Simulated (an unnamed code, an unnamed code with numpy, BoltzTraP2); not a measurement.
# CuI: band edges, effective masses and transport, part 2 of 2

How do electrons and holes move in CuI? Find the band edges, their curvature and the transport coefficients against doping.

unnamed code; DFT LDA, scalar-relativistic, plane waves, PAW.

So far, gap on the ground-state mesh (eV): step 2 (a first look on a coarse mesh) 0.858; step 3 (relaxation) 0.818; step 5 (tight relaxation) 0.817; step 9 (effective masses) 0.817.

## (10) Transport from the interpolated bands

Boltzmann transport with one relaxation time: doping only moves the chemical potential, and τ drops out of the Seebeck and Hall coefficients.

This step: DFT LDA, scalar-relativistic, plane waves, PAW (unnamed code with numpy post-processing).

This step gave:

```yaml
hole_density_of_states_mass_at_300_k: 0.625 m_e, all valleys
electron_density_of_states_mass_at_300_k: 0.287 m_e, all valleys; rough where light
gap_used: 0.8172 eV
```

Rigid bands, constant relaxation time; rows that the mesh does not resolve are left out. Transport, by row, the first 40 of 46 rows:

| T (K) | doping (cm^-3, + holes) | mu - E_VBM (eV) | S x (uV/K) | S y (uV/K) | S z (uV/K) | sigma/tau x (1/(Ω m s)) | sigma/tau y (1/(Ω m s)) | sigma/tau z (1/(Ω m s)) | kappa_e/tau x (W/(m K s)) | kappa_e/tau y (W/(m K s)) | kappa_e/tau z (W/(m K s)) | S² sigma/tau x (W/(m K² s)) | S² sigma/tau y (W/(m K² s)) | S² sigma/tau z (W/(m K² s)) | R_H, B along z (cm³/C) | Lorenz number (1e-8 V²/K²) | conductivity mass (m_e) | minority/majority carriers | mean S with tau ~ 1/DOS (uV/K) |
| --- | --- | --- | --- | --- | --- | --- | --- | --- | --- | --- | --- | --- | --- | --- | --- | --- | --- | --- | --- |
| 300 | -1.00e21 | 1.474 | -19.9 | -27.9 | -29.5 | 2.74e19 | 8.70e19 | 7.78e19 | 2.00e14 | 6.28e14 | 5.68e14 | 1.09e10 | 6.76e10 | 6.76e10 | -0.00582 | 2.42 | 0.44 | 2.10e-27 | -7.9 |
| 300 | -3.00e20 | 1.263 | -37 | -40.7 | -42.1 | 1.21e19 | 3.21e19 | 2.74e19 | 8.99e13 | 2.42e14 | 2.06e14 | 1.67e10 | 5.33e10 | 4.85e10 | -0.0207 | 2.5 | 0.354 | 2.50e-23 | 10.4 |
| 300 | -1.00e20 | 1.082 | -43.2 | -40.4 | -33.3 | 4.91e18 | 1.26e19 | 1.14e19 | 3.53e13 | 9.14e13 | 8.37e13 | 9.17e9 | 2.06e10 | 1.26e10 | -0.0631 | 2.43 | 0.293 | 8.30e-20 | -12.8 |
| 300 | -3.00e18 | 0.8179 | -252 | -239.2 | -231.9 | 1.29e17 | 4.21e17 | 4.92e17 | 7.78e11 | 2.39e12 | 2.62e12 | 8.17e9 | 2.41e10 | 2.64e10 | -2.1 | 1.85 | 0.244 | 7.50e-14 | -194 |
| 300 | -1.00e18 | 0.7848 | -343.2 | -329.8 | -322.8 | 4.23e16 | 1.41e17 | 1.66e17 | 2.52e11 | 7.82e11 | 8.62e11 | 4.99e9 | 1.53e10 | 1.73e10 | -6.28 | 1.81 | 0.242 | 8.10e-13 | -283.4 |
| 300 | -1.00e17 | 0.7231 | -540.1 | -526.4 | -519.4 | 4.21e15 | 1.41e16 | 1.67e16 | 2.49e10 | 7.75e10 | 8.56e10 | 1.23e9 | 3.91e9 | 4.49e9 | -62.7 | 1.79 | 0.242 | 8.80e-11 | -479.4 |
| 300 | 1.00e17 | 0.1245 | 631.9 | 637.2 | 628 | 9.00e14 | 4.74e15 | 1.64e16 | 5.00e9 | 2.74e10 | 8.71e10 | 3.59e8 | 1.92e9 | 6.45e9 | 62.8 | 1.81 | 0.384 | 8.90e-11 | 575 |
| 300 | 1.00e18 | 0.0644 | 434.2 | 439.5 | 430.2 | 8.98e15 | 4.73e16 | 1.63e17 | 5.00e10 | 2.74e11 | 8.72e11 | 1.69e9 | 9.14e9 | 3.02e10 | 6.28 | 1.82 | 0.385 | 8.70e-13 | 377.5 |
| 300 | 3.00e18 | 0.0347 | 341.1 | 346.3 | 337 | 2.68e16 | 1.42e17 | 4.87e17 | 1.50e11 | 8.25e11 | 2.62e12 | 3.12e9 | 1.70e10 | 5.53e10 | 2.09 | 1.83 | 0.387 | 9.20e-14 | 284.8 |
| 300 | 1.00e19 | -0.001 | 242.6 | 247.7 | 238.1 | 8.83e16 | 4.69e17 | 1.60e18 | 5.04e11 | 2.78e12 | 8.78e12 | 5.19e9 | 2.88e10 | 9.05e10 | 0.628 | 1.87 | 0.393 | 6.90e-15 | 187.7 |
| 300 | 3.00e19 | -0.0416 | 160.6 | 165.8 | 155.7 | 2.56e17 | 1.38e18 | 4.57e18 | 1.53e12 | 8.51e12 | 2.67e13 | 6.61e9 | 3.80e10 | 1.11e11 | 0.209 | 1.97 | 0.408 | 4.80e-16 | 109.6 |
| 300 | 1.00e20 | -0.1089 | 89.8 | 94.7 | 84.9 | 7.83e17 | 4.39e18 | 1.34e19 | 5.10e12 | 2.92e13 | 8.76e13 | 6.31e9 | 3.93e10 | 9.69e10 | 0.0627 | 2.18 | 0.454 | 1.10e-17 | 47.2 |
| 300 | 3.00e20 | -0.2128 | 47.9 | 54.3 | 49.1 | 2.00e18 | 1.20e19 | 3.29e19 | 1.37e13 | 8.50e13 | 2.32e14 | 4.60e9 | 3.54e10 | 7.92e10 | 0.0207 | 2.35 | 0.541 | 6.40e-20 | 18.4 |
| 300 | 1.00e21 | -0.3976 | 13.1 | 31.7 | 29.5 | 4.26e18 | 3.35e19 | 8.35e19 | 2.92e13 | 2.41e14 | 6.03e14 | 7.34e8 | 3.37e10 | 7.26e10 | 0.0058 | 2.4 | 0.697 | 1.50e-23 | 2.2 |
| 600 | -1.00e21 | 1.466 | -42.6 | -52.7 | -56.3 | 2.70e19 | 8.56e19 | 7.70e19 | 3.90e14 | 1.20e15 | 1.08e15 | 4.91e10 | 2.38e11 | 2.45e11 | -0.00587 | 2.35 | 0.446 | 1.90e-14 | -13.6 |
| 600 | -3.00e20 | 1.244 | -67.6 | -76.5 | -78 | 1.17e19 | 3.15e19 | 2.70e19 | 1.73e14 | 4.90e14 | 4.34e14 | 5.35e10 | 1.84e11 | 1.65e11 | -0.0209 | 2.6 | 0.361 | 4.70e-12 | 12.8 |
| 600 | -1.00e20 | 1.066 | -89.3 | -88.4 | -79.3 | 4.73e18 | 1.22e19 | 1.11e19 | 6.76e13 | 1.86e14 | 1.72e14 | 3.77e10 | 9.58e10 | 6.98e10 | -0.0632 | 2.53 | 0.301 | 4.50e-10 | -26.7 |
| 600 | -3.00e19 | 0.9164 | -157.3 | -147.9 | -135 | 1.44e18 | 3.97e18 | 4.03e18 | 1.82e13 | 5.10e13 | 4.91e13 | 3.55e10 | 8.68e10 | 7.34e10 | -0.21 | 2.09 | 0.269 | 2.70e-8 | -98.5 |
| 600 | -1.00e19 | 0.8289 | -240.6 | -228.2 | -215.4 | 4.66e17 | 1.35e18 | 1.44e18 | 5.66e12 | 1.61e13 | 1.58e13 | 2.70e10 | 7.04e10 | 6.67e10 | -0.63 | 1.92 | 0.26 | 4.40e-7 | -176.8 |
| 600 | -3.00e18 | 0.7553 | -340.2 | -326.7 | -314 | 1.38e17 | 4.08e17 | 4.42e17 | 1.65e12 | 4.71e12 | 4.65e12 | 1.59e10 | 4.36e10 | 4.36e10 | -2.1 | 1.86 | 0.257 | 6.00e-6 | -273.7 |
| 600 | -1.00e18 | 0.6952 | -433.6 | -419.8 | -407.1 | 4.57e16 | 1.36e17 | 1.49e17 | 5.44e11 | 1.56e12 | 1.55e12 | 8.59e9 | 2.40e10 | 2.46e10 | -6.29 | 1.85 | 0.256 | 5.80e-5 | -366.3 |
| 600 | -1.00e17 | 0.5749 | -629.2 | -613.6 | -594.9 | 4.59e15 | 1.38e16 | 1.51e16 | 6.35e10 | 2.07e11 | 3.08e11 | 1.82e9 | 5.18e9 | 5.34e9 | -62.3 | 2.89 | 0.254 | 0.0059 | -561.9 |
| 600 | 1.00e17 | 0.3094 | 669.5 | 706.9 | 713.9 | 8.20e14 | 4.50e15 | 1.40e16 | 5.96e10 | 2.07e11 | 3.16e11 | 3.68e8 | 2.25e9 | 7.12e9 | 53.3 | 5.04 | 0.441 | 0.0059 | 601 |
| 600 | 1.00e18 | 0.1903 | 530.6 | 541.3 | 527.4 | 7.88e15 | 4.39e16 | 1.38e17 | 8.79e10 | 5.32e11 | 1.51e12 | 2.22e9 | 1.29e10 | 3.83e10 | 6.31 | 1.87 | 0.446 | 5.90e-5 | 467.3 |
| 600 | 3.00e18 | 0.1327 | 437 | 447.4 | 433.4 | 2.36e16 | 1.32e17 | 4.12e17 | 2.49e11 | 1.56e12 | 4.47e12 | 4.50e9 | 2.64e10 | 7.74e10 | 2.1 | 1.84 | 0.447 | 6.50e-6 | 373.9 |
| 600 | 1.00e19 | 0.0677 | 335.1 | 345.6 | 331.5 | 7.80e16 | 4.37e17 | 1.36e18 | 8.25e11 | 5.18e12 | 1.49e13 | 8.76e9 | 5.22e10 | 1.50e11 | 0.631 | 1.86 | 0.451 | 5.50e-7 | 272.6 |
| 600 | 3.00e19 | 0.0032 | 245.2 | 255.9 | 242.1 | 2.29e17 | 1.30e18 | 3.98e18 | 2.46e12 | 1.56e13 | 4.47e13 | 1.38e10 | 8.49e10 | 2.33e11 | 0.21 | 1.9 | 0.461 | 5.30e-8 | 184.2 |
| 600 | 1.00e20 | -0.0835 | 155.7 | 167.5 | 154.7 | 7.18e17 | 4.18e18 | 1.22e19 | 8.00e12 | 5.24e13 | 1.47e14 | 1.74e10 | 1.17e11 | 2.93e11 | 0.063 | 2.02 | 0.494 | 3.00e-9 | 99.1 |
| 600 | 3.00e20 | -0.1967 | 88.8 | 104.7 | 95.3 | 1.86e18 | 1.16e19 | 3.14e19 | 2.17e13 | 1.54e14 | 4.19e14 | 1.47e10 | 1.27e11 | 2.85e11 | 0.0208 | 2.21 | 0.565 | 1.10e-10 | 42.6 |
| 600 | 1.00e21 | -0.3858 | 32.3 | 59.6 | 58.1 | 3.99e18 | 3.25e19 | 8.14e19 | 5.23e13 | 4.38e14 | 1.14e15 | 4.16e9 | 1.15e11 | 2.75e11 | 0.00594 | 2.3 | 0.717 | 8.60e-13 | 10.3 |
| 900 | -1.00e21 | 1.451 | -67.3 | -76.5 | -80.4 | 2.65e19 | 8.35e19 | 7.54e19 | 5.89e14 | 1.76e15 | 1.57e15 | 1.20e11 | 4.89e11 | 4.87e11 | -0.00594 | 2.35 | 0.456 | 6.20e-10 | -13.5 |
| 900 | -3.00e20 | 1.215 | -98.2 | -110.4 | -112.1 | 1.11e19 | 3.05e19 | 2.66e19 | 2.43e14 | 7.12e14 | 6.48e14 | 1.07e11 | 3.72e11 | 3.34e11 | -0.0211 | 2.61 | 0.372 | 4.30e-8 | -0.2 |
| 900 | -1.00e20 | 1.035 | -136.1 | -139.6 | -131.3 | 4.42e18 | 1.17e19 | 1.06e19 | 9.49e13 | 2.78e14 | 2.61e14 | 8.20e10 | 2.28e11 | 1.83e11 | -0.0637 | 2.64 | 0.316 | 1.30e-6 | -50 |
| 900 | -3.00e19 | 0.8788 | -211.9 | -207.1 | -193.5 | 1.39e18 | 3.78e18 | 3.68e18 | 2.75e13 | 8.10e13 | 7.73e13 | 6.22e10 | 1.62e11 | 1.38e11 | -0.212 | 2.34 | 0.287 | 3.30e-5 | -133.7 |
| 900 | -1.00e19 | 0.7712 | -298.2 | -290.4 | -275.5 | 4.62e17 | 1.29e18 | 1.29e18 | 8.92e12 | 2.64e13 | 2.58e13 | 4.11e10 | 1.09e11 | 9.82e10 | -0.633 | 2.23 | 0.278 | 4.00e-4 | -220 |
| 900 | -3.00e18 | 0.6698 | -397.8 | -387.9 | -369.3 | 1.39e17 | 3.91e17 | 3.99e17 | 2.80e12 | 8.78e12 | 1.03e13 | 2.20e10 | 5.89e10 | 5.45e10 | -2.09 | 2.61 | 0.274 | 0.0049 | -319.4 |
| 900 | -1.00e18 | 0.5852 | -481 | -462.7 | -417.2 | 4.83e16 | 1.37e17 | 1.44e17 | 1.40e12 | 5.61e12 | 1.06e13 | 1.12e10 | 2.94e10 | 2.50e10 | -5.93 | 5.95 | - | 0.042 | -404 |
| 900 | -1.00e17 | 0.4795 | -490.1 | -373.1 | -102.6 | 1.36e16 | 4.21e16 | 5.63e16 | 1.99e12 | 1.04e13 | 2.15e13 | 3.27e9 | 5.86e9 | 5.92e8 | -17.3 | 33.6 | - | 0.63 | -434.5 |
| 900 | 1.00e17 | 0.4437 | -388.4 | -186.8 | 157 | 9.70e15 | 3.32e16 | 5.50e16 | 2.61e12 | 1.28e13 | 2.20e13 | 1.46e9 | 1.16e9 | 1.35e9 | -18.5 | 42.4 | - | 0.63 | -358.8 |
| 900 | 1.00e18 | 0.3388 | 285.4 | 440.1 | 527.6 | 9.16e15 | 4.82e16 | 1.30e17 | 2.72e12 | 9.20e12 | 1.11e13 | 7.47e8 | 9.34e9 | 3.63e10 | 0.42 | 13.6 | - | 0.042 | 225.9 |

Mean of the diagonal. The Seebeck coefficient by p-type doping:

| p-type doping (cm^-3) | 300 K (μV/K) | 600 K (μV/K) | 900 K (μV/K) |
| --- | --- | --- | --- |
| 1.0e17 | 632 | 697 | -139 |
| 1.0e18 | 435 | 533 | 418 |
| 3.0e18 | 342 | 439 | 475 |
| 1.0e19 | 243 | 337 | 395 |
| 3.0e19 | 161 | 248 | 305 |
| 1.0e20 | 89.8 | 159 | 211 |
| 3.0e20 | 50.4 | 96.3 | 137 |
| 1.0e21 | 24.8 | 50 | 77.5 |

The density of states has structure finer than the step of the table below, so its rows give means over 0.1 eV, whole bins alone (the curve runs from -1.5 to 2.3 eV). Peaks (eV: height): -1.48: 5.56, -1.28: 6.49, 2.22: 3.69.

The density of states by energy, zero at the valence-band maximum; means over each step:

| energy (eV) | density of states (states/eV/cell) |
| --- | --- |
| -1.4 | 4.95 |
| -1.3 | 5.97 |
| -1.2 | 3.33 |
| -1.1 | 2.15 |
| -1.0 | 1.72 |
| -0.9 | 1.55 |
| -0.8 | 1.70 |
| -0.7 | 1.31 |
| -0.6 | 0.910 |
| -0.5 | 0.722 |
| -0.4 | 0.548 |
| -0.3 | 0.344 |
| -0.2 | 0.233 |
| -0.1 | 0.127 |
| 0.0 | 0.0253 |
| 0.1 | 0 |
| 0.2 | 0 |
| 0.3 | 0 |
| 0.4 | 0 |
| 0.5 | 0 |
| 0.6 | 0 |
| 0.7 | 0 |
| 0.8 | 0.00420 |
| 0.9 | 0.0284 |
| 1.0 | 0.0455 |
| 1.1 | 0.0624 |
| 1.2 | 0.116 |
| 1.3 | 0.241 |
| 1.4 | 0.360 |
| 1.5 | 0.501 |
| 1.6 | 0.579 |
| 1.7 | 0.666 |
| 1.8 | 0.893 |
| 1.9 | 1.40 |
| 2.0 | 2.11 |
| 2.1 | 2.77 |
| 2.2 | 3.44 |

The hot, lightly doped rows show conduction by both carriers. Its onset is set by the gap, which a semilocal level does not get right.

Settings: bands on 12×12×14 points, 2049 star functions (5 a point), sums on 63×63×72; no shift of the gap.

The thermal density-of-states mass of electrons, 0.29 mₑ, agrees with 0.28 mₑ from the curvature and the valley count.

## (11) BoltzTraP2

A public code on the same bands checks the own sums.

This step: DFT LDA, scalar-relativistic, plane waves, PAW; rigid bands, constant relaxation time (BoltzTraP2 26.3.1).

Launch:

```
$ btp2 -vv -n 2 interpolate -m 3 -e -0.1 -E 0.1 boltztrap.boltztrap
$ btp2 -vv -n 2 integrate interpolation.bt2 300:801:250
```

The job ended after 2.1 s (2 threads of AMD EPYC 9R45, shared host; peak memory 0.92 GiB; 2.2 s of CPU time).

Resolved: 1.6 or more steps of the interpolation mesh to the thermal or Fermi wavevector, and some 400 points in the thermal shell; interpolated between the rows of .condtens and .halltens to the stated doping. Transport, by row:

| T (K) | doping (cm^-3, + holes) | mu - E_VBM (eV) | S x (uV/K) | S y (uV/K) | S z (uV/K) | sigma/tau x (1/(Ω m s)) | sigma/tau y (1/(Ω m s)) | sigma/tau z (1/(Ω m s)) | kappa_e/tau x (W/(m K s)) | kappa_e/tau y (W/(m K s)) | kappa_e/tau z (W/(m K s)) | R_H xyz, B along z (cm³/C) | resolved by the mesh |
| --- | --- | --- | --- | --- | --- | --- | --- | --- | --- | --- | --- | --- | --- |
| 300 | -1.00e21 | 1.475 | -21.3 | -38.1 | -38.6 | 2.74e19 | 8.28e19 | 8.65e19 | 2.00e14 | 6.48e14 | 5.41e14 | -0.00609 | no |
| 300 | -3.00e20 | 1.266 | -57.3 | -42.9 | -44.2 | 1.24e19 | 3.36e19 | 3.35e19 | 8.29e13 | 2.29e14 | 1.64e14 | -0.0193 | no |
| 300 | -1.00e20 | 1.085 | -69.3 | -57.1 | -47.3 | 6.07e18 | 1.41e19 | 1.45e19 | 2.61e13 | 7.87e13 | 6.26e13 | -0.0551 | no |
| 300 | -3.00e19 | 0.9332 | -80.1 | -72.6 | -34.7 | 1.62e18 | 4.38e18 | 4.50e18 | 8.04e12 | 2.45e13 | 2.84e13 | -0.198 | no |
| 300 | -1.00e19 | 0.8684 | -180.5 | -166.2 | -163 | 4.60e17 | 1.39e18 | 1.93e18 | 2.89e12 | 8.50e12 | 4.55e12 | -0.626 | no |
| 300 | -1.00e18 | 0.7851 | -318.9 | -339 | -429.1 | 4.67e16 | 1.30e17 | 1.09e17 | 3.50e11 | 7.80e11 | 2.07e11 | -6.9 | no |
| 300 | 1.00e18 | 0.0667 | 416.9 | 422.5 | 545.6 | 8.80e15 | 4.57e16 | 9.57e16 | 5.80e10 | 3.17e11 | 1.86e11 | 6.62 | no |
| 300 | 1.00e19 | -8.00e-4 | 232.3 | 238.6 | 322.3 | 8.61e16 | 4.51e17 | 1.23e18 | 5.90e11 | 3.22e12 | 2.50e12 | 0.662 | no |
| 300 | 3.00e19 | -0.0441 | 162.8 | 169.7 | 186 | 2.54e17 | 1.36e18 | 5.22e18 | 1.66e12 | 9.16e12 | 1.22e13 | 0.214 | no |
| 300 | 1.00e20 | -0.1086 | 95.3 | 99.8 | 40.9 | 7.82e17 | 4.40e18 | 1.49e19 | 4.91e12 | 2.74e13 | 8.05e13 | 0.0619 | no |
| 300 | 3.00e20 | -0.2163 | 44.9 | 52.8 | 108.8 | 2.01e18 | 1.18e19 | 3.17e19 | 1.46e13 | 9.10e13 | 1.96e14 | 0.0211 | no |
| 300 | 1.00e21 | -0.4 | 13.8 | 28.8 | 76.6 | 4.22e18 | 3.38e19 | 7.31e19 | 3.01e13 | 2.46e14 | 6.02e14 | 0.00577 | no |
| 550 | -1.00e21 | 1.468 | -39.5 | -50 | -54.9 | 2.71e19 | 8.50e19 | 8.04e19 | 3.60e14 | 1.12e15 | 9.39e14 | -0.00592 | no |
| 550 | -3.00e20 | 1.249 | -70.9 | -75.3 | -74.8 | 1.16e19 | 3.16e19 | 2.79e19 | 1.57e14 | 4.42e14 | 3.73e14 | -0.0207 | no |
| 550 | -1.00e20 | 1.07 | -84.9 | -81 | -74.9 | 5.02e18 | 1.26e19 | 1.17e19 | 5.69e13 | 1.63e14 | 1.42e14 | -0.0616 | no |
| 550 | -3.00e19 | 0.9202 | -141 | -134.8 | -114.2 | 1.48e18 | 4.05e18 | 4.09e18 | 1.73e13 | 4.63e13 | 4.90e13 | -0.208 | no |
| 550 | -1.00e19 | 0.8375 | -228.1 | -220.1 | -204.2 | 4.88e17 | 1.38e18 | 1.54e18 | 5.17e12 | 1.40e13 | 1.26e13 | -0.621 | no |
| 550 | -1.00e18 | 0.7128 | -417.3 | -413.4 | -415.3 | 4.80e16 | 1.36e17 | 1.46e17 | 5.27e11 | 1.36e12 | 1.01e12 | -6.37 | no |
| 550 | 1.00e18 | 0.1673 | 517 | 527 | 534.1 | 8.01e15 | 4.39e16 | 1.32e17 | 8.38e10 | 5.00e11 | 1.00e12 | 6.42 | no |
| 550 | 1.00e19 | 0.0539 | 322.7 | 332.7 | 331.6 | 7.94e16 | 4.38e17 | 1.36e18 | 8.17e11 | 4.93e12 | 1.07e13 | 0.64 | no |
| 550 | 3.00e19 | -0.0069 | 235.4 | 245.4 | 230.9 | 2.34e17 | 1.30e18 | 4.20e18 | 2.38e12 | 1.45e13 | 3.63e13 | 0.212 | no |
| 550 | 1.00e20 | -0.0896 | 147.8 | 157.9 | 132.7 | 7.34e17 | 4.23e18 | 1.26e19 | 7.51e12 | 4.79e13 | 1.51e14 | 0.0625 | no |
| 550 | 3.00e20 | -0.2014 | 81.5 | 97 | 101.7 | 1.90e18 | 1.17e19 | 3.17e19 | 2.11e13 | 1.47e14 | 3.60e14 | 0.0208 | no |
| 550 | 1.00e21 | -0.3888 | 28.8 | 54.2 | 65.5 | 4.05e18 | 3.28e19 | 7.94e19 | 4.86e13 | 4.13e14 | 1.07e15 | 0.00588 | no |
| 800 | -1.00e21 | 1.457 | -59.1 | -68.6 | -72.7 | 2.67e19 | 8.41e19 | 7.71e19 | 5.24e14 | 1.58e15 | 1.38e15 | -0.00593 | no |
| 800 | -3.00e20 | 1.226 | -89.8 | -101.1 | -101.2 | 1.12e19 | 3.07e19 | 2.68e19 | 2.22e14 | 6.40e14 | 5.79e14 | -0.021 | no |
| 800 | -1.00e20 | 1.047 | -120.1 | -122.1 | -115.6 | 4.61e18 | 1.19e19 | 1.09e19 | 8.51e13 | 2.47e14 | 2.27e14 | -0.0633 | no |
| 800 | -3.00e19 | 0.8934 | -191.8 | -186.6 | -171.3 | 1.44e18 | 3.87e18 | 3.80e18 | 2.50e13 | 7.05e13 | 6.95e13 | -0.21 | no |
| 800 | -1.00e19 | 0.7932 | -277.3 | -270.9 | -255.1 | 4.81e17 | 1.32e18 | 1.36e18 | 7.96e12 | 2.23e13 | 2.13e13 | -0.628 | no |
| 800 | -1.00e18 | 0.6232 | -468.8 | -460.9 | -442.7 | 4.84e16 | 1.34e17 | 1.40e17 | 8.84e11 | 2.73e12 | 3.58e12 | -6.24 | no |
| 800 | 1.00e18 | 0.2882 | 496.9 | 550 | 563 | 7.62e15 | 4.30e16 | 1.25e17 | 7.18e11 | 2.45e12 | 3.54e12 | 4.9 | yes |
| 800 | 1.00e19 | 0.1271 | 373.3 | 389.9 | 377.9 | 7.13e16 | 4.15e17 | 1.23e18 | 1.01e12 | 6.74e12 | 1.76e13 | 0.637 | yes |
| 800 | 3.00e19 | 0.0452 | 282.6 | 299.1 | 284.2 | 2.10e17 | 1.23e18 | 3.66e18 | 2.83e12 | 1.96e13 | 5.39e13 | 0.212 | yes |
| 800 | 1.00e20 | -0.0574 | 188 | 205.7 | 190.2 | 6.65e17 | 4.01e18 | 1.14e19 | 9.06e12 | 6.48e13 | 1.88e14 | 0.0633 | yes |
| 800 | 3.00e20 | -0.1801 | 112.2 | 134.2 | 128 | 1.74e18 | 1.12e19 | 3.01e19 | 2.54e13 | 1.89e14 | 5.06e14 | 0.021 | no |
| 800 | 1.00e21 | -0.374 | 51.5 | 76 | 78.3 | 3.83e18 | 3.16e19 | 7.90e19 | 7.12e13 | 5.33e14 | 1.45e15 | 0.0061 | yes |

## (12) What came out

| Quantity | Value |
| --- | --- |
| gap | 0.817 eV, direct |
| valence-band maximum | Γ |
| conduction-band minimum | Γ |
| electron masses (mₑ) | 0.139, 0.184, 0.84 |
| hole masses (mₑ) | 0.131, 0.539, 2.61 |
| Seebeck coefficient at 300 K, p-type 1e19 cm⁻³ (x, y, z) | 243, 248, 238 µV/K |

In words: CuI has a direct gap of 0.82 eV at this level, from Γ to Γ, with conductivity masses of 0.22 mₑ (from the curvature) for electrons and 0.30 mₑ for holes. The conduction valley is strongly anisotropic: its heaviest mass is 6.0 times its lightest. At 1e20 cm⁻³ and 300 K the power factor over τ is larger for holes, by a factor of 3.4; equal relaxation times are assumed, which favours heavy bands. At low doping and high temperature, carriers excited across this gap cut the Seebeck coefficient and raise the Lorenz number. Between 1e17 and 1e18 cm⁻³ the Seebeck coefficient of holes falls by 198 µV/K, the (k/e) ln 10 = 198 µV/K a decade of a non-degenerate gas. The Lorenz number goes from 1.81 there (1.86 for one parabolic band at constant τ) to 2.40 at 1e21 cm⁻³, near the degenerate limit of 2.44, in 1e-8 V²/K². Semilocal functionals usually give gaps that are too small, and light masses that are too light along with them. Spin–orbit coupling is left out, which can shift and split bands of the heavier elements. A zone-centre mode is imaginary: this structure is unstable and would distort. Principal masses come from a fit over all directions and scatter against single directions by up to about 15 % where the bands are not parabolic.

[Launcher and loader lines and one remark on files are left out of these logs.]

[Logs are printed without paths, hosts, clocks, repeated set-up lines and the standing remarks that a program may print on its own settings, such as how far it seeks lower states.]

[Hosts, paths, dates, database ids (printed as entryN), source tags and the programs' standing remarks are cut or masked in the printed files.]
